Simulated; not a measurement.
In doubt: masses and optical values from hybrid runs of this build are listed as unsure, which bears on the screening that GW takes from such a start.

Rows from a G0W0 calculation on SnS2 (P6_3mc) (G0W0 on HSE06, plane waves, PAW; 6×6×2 mesh, 389 empty bands, screening to 120 eV), in eV. Spin-orbit coupling is left out.

```csv
row,Σx,Σc,Vxc,Z
A,-10.14,-3.33,-13.64,0.81
B,-18.61,1.94,-16.52,0.77
C,-11.71,-3.90,-15.81,0.80
D,-18.44,1.79,-16.51,0.77
E,-11.56,-3.62,-15.34,0.81
F,-10.28,-3.50,-13.97,0.81
```

Question: Which rows are filled states and which are empty ones, and how can one tell?

Filled: B and D. Empty: A, C, E and F. The sign of Σc tells: for a filled state bare exchange, which holds its interaction with itself, lies below Vxc (Σx − Vxc is -1.9 eV or lower here) and screening gives part back as a positive Σc. For an empty state Σx lies above Vxc (+3.5 eV or more) and the Coulomb hole leaves Σc negative.

Measured cost: 57 s on 1 × NVIDIA H100 80GB HBM3 (shared by up to 6 runs) with 3 threads of AMD EPYC 7R13 (Zen 3), shared host (G0W0, HSE06, SnS2, 6 atoms, k-mesh 6×6×2, cutoff 420 eV, 389 empty bands, screening cutoff 120 eV, contour deformation).

[Paths, hosts, dates, memory and timing lines, banners, echoed tables and standing remarks are left out of the program output.]

[Logs are printed without paths, hosts, clocks, repeated set-up lines and the standing remarks that a program may print on its own settings, such as how far it seeks lower states.]

[Runs of the session that timed out or met a known fault of the program may be left out.]

[Cells called generated may have been cut or substituted from an entry of the Crystallography Open Database or the Materials Project.]

[Hosts, paths, dates, database ids (printed as entryN), source tags and the programs' standing remarks are cut or masked in the printed files.]
